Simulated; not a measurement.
Two G0W0 runs on GaAs (F-43m).

```xyz
2
Lattice="0.0000 2.8268 2.8268 2.8268 0.0000 2.8268 2.8268 2.8268 0.0000" Properties=species:S:1:pos:R:3 pbc="T T T"
Ga    0.0000    0.0000    0.0000
As    1.4134    1.4134    1.4134
```

The cell and positions come from the Crystallography Open Database and are kept as given unless a step says otherwise. PAW set soft_2, made with PBE.

The first (start PBE, 6×6×6 mesh, 134 empty bands, screening to 120 eV; 1 × NVIDIA H100 80GB HBM3 (shared by 6 runs) with 2 threads of AMD EPYC 7R13 (Zen 3), shared host) gave, on its mesh: starting gap 0.51 eV, G0W0 gap 1.28 eV, RPA ε∞ (mean) 50.64, 15 s.

Q: The second changes files from default PAW to hard PAW. What does it give?

It gave: starting gap 0.52 eV, G0W0 gap 1.28 eV, RPA ε∞ (mean) 49.71, 17 s. The G0W0 gap moves by +0.003 eV, +0.005 eV from the start and −0.002 eV from the correction. Σc changes by +0.003 eV at the valence top and +0.01 eV at the conduction bottom, and Σx − Vxc between them by −0.01 eV.

Limits: not at the basis limit; mesh may overstate the screening; no spin-orbit coupling; coarse k mesh.

[Paths, hosts, dates, memory and timing lines, banners, echoed tables and standing remarks are left out of the program output.]

[Logs are printed without paths, hosts, clocks, repeated set-up lines and the standing remarks that a program may print on its own settings, such as how far it seeks lower states.]

[Runs of the session that timed out or met a known fault of the program may be left out.]

[Cells called generated may have been cut or substituted from an entry of the Crystallography Open Database or the Materials Project.]

[Hosts, paths, dates, database ids (printed as entryN), source tags and the programs' standing remarks are cut or masked in the printed files.]
